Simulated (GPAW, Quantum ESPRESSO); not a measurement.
SnP (I4mm), P K edge of atom 2, with 1 Sn at 2.55 Å and 4 Sn at 2.74 Å (distorted square pyramidal, site symmetry 4mm). Method: Quantum ESPRESSO XSpectra, LDA, excited-electron core hole (neutral cell), 8-atom cell with 5.4 Å between holes, 6×6×6 k points, dipole transitions, Lorentzian half width 0.3 eV up to 4 eV, rising linearly to 2.5 eV at 25 eV.

```xyz
2
Lattice="-1.9155 1.9155 2.9815 1.9155 -1.9155 2.9815 1.9155 1.9155 -2.9815" Properties=species:S:1:pos:R:3 pbc="T T T"
Sn    0.0000    0.0000    0.0000
P     0.0000    0.0000    2.5522
```

Energy from the energy zero of the input (xe0, at the border of filled and empty states); a common scale on which the isotropic spectrum has a mean of 1 over the first 20 eV.

| E (eV) | curve 1 | curve 2 |
| --- | --- | --- |
| -2.00 | 0.05 | 0.05 |
| -1.25 | 0.08 | 0.08 |
| -0.50 | 0.17 | 0.14 |
| 0.25 | 0.60 | 0.48 |
| 1.00 | 0.66 | 0.75 |
| 1.75 | 0.94 | 1.85 |
| 2.50 | 1.55 | 2.32 |
| 3.25 | 2.16 | 1.73 |
| 4.00 | 2.51 | 1.62 |
| 4.75 | 1.61 | 1.42 |
| 5.50 | 1.50 | 1.23 |
| 6.25 | 1.23 | 0.97 |
| 7.00 | 1.03 | 0.83 |
| 7.75 | 0.79 | 0.66 |
| 8.50 | 0.63 | 0.60 |
| 9.25 | 0.57 | 0.66 |
| 10.00 | 0.55 | 0.77 |
| 10.75 | 0.59 | 0.94 |
| 11.50 | 0.67 | 1.02 |
| 12.25 | 0.76 | 0.97 |
| 13.00 | 0.81 | 0.90 |
| 13.75 | 0.81 | 0.87 |
| 14.50 | 0.83 | 0.88 |
| 15.25 | 0.86 | 0.88 |
| 16.00 | 0.85 | 0.86 |
| 16.75 | 0.83 | 0.84 |
| 17.50 | 0.83 | 0.83 |
| 18.25 | 0.83 | 0.82 |
| 19.00 | 0.84 | 0.82 |
| 19.75 | 0.87 | 0.81 |
| 20.50 | 0.89 | 0.81 |
| 21.25 | 0.92 | 0.81 |
| 22.00 | 0.94 | 0.82 |
| 22.75 | 0.97 | 0.84 |
| 23.50 | 1.00 | 0.87 |
| 24.25 | 1.02 | 0.91 |
| 25.00 | 1.02 | 0.94 |
| 25.75 | 1.00 | 0.95 |
| 26.50 | 0.98 | 0.95 |
| 27.25 | 0.94 | 0.94 |
| 28.00 | 0.91 | 0.93 |
| 28.75 | 0.90 | 0.93 |
| 29.50 | 0.89 | 0.93 |
| 30.25 | 0.90 | 0.94 |
| 31.00 | 0.90 | 0.94 |
| 31.75 | 0.90 | 0.93 |

Q: The curves are for the electric vector along different Cartesian axes of the cell as given, averaged over the symmetry-equivalent atoms. Which is which?

Curve 1: along x (⊥ c) (the other in-plane axis gives the same curve within 3 %), main maxima 0.7 eV (0.73) and 3.9 eV (2.53). Curve 2: along z (c), main maxima 2.3 eV (2.63), 3.8 eV (1.68) and 11.5 eV (1.02). A K edge sees empty p states on the absorber. Each direction probes the empty orbitals that point along it. The primitive cell holds an odd number of electrons, so a spin-paired run has to come out metallic; that is right for a metal, but some such compounds are magnetic or distorted insulators. The holes are only 5.4 Å apart, so the shape is probably not converged with cell size; no larger cell was run here.

Wall times of the underlying runs (LDA, SnP, cutoff 47 Ry), on shared hosts:

| program | run | atoms | k-mesh | core hole | hardware | wall time |
| --- | --- | --- | --- | --- | --- | --- |
| Quantum ESPRESSO's pw.x | SCF | 2 | 10×10×10 | – | 4 MPI ranks of Arm Neoverse V2 | 8.8 s |
| Quantum ESPRESSO's pw.x | SCF | 8 | 5×5×5 | XCH | 4 MPI ranks of Arm Neoverse V2 | 29 s |
| Quantum ESPRESSO's xspectra.x | a stored spectrum broadened anew | 8 | 6×6×6 | XCH | 1 thread of Arm Neoverse V2 | 5.7 s |

Each time is that of one step. Some steps read the files of earlier runs, which need not all be listed here.

[Banner, clock and machine lines of the logs are left out without a mark of their own.]

[Logs are printed without paths, hosts, clocks, repeated set-up lines and the standing remarks that a program may print on its own settings, such as how far it seeks lower states.]

[Hosts, paths, dates, database ids (printed as entryN), source tags and the programs' standing remarks are cut or masked in the printed files.]

[Lists of maxima count a maximum above −3 eV only where it reaches 4 % of the highest in the window and stands out from its surroundings by 2 % of it (1.5 % where it reaches 55 %); shoulders and weaker maxima are passed over, and of the rest the first, up to two pre-edge ones and the few strongest are named.]

[This study's Quantum ESPRESSO runs used version 7.5.]
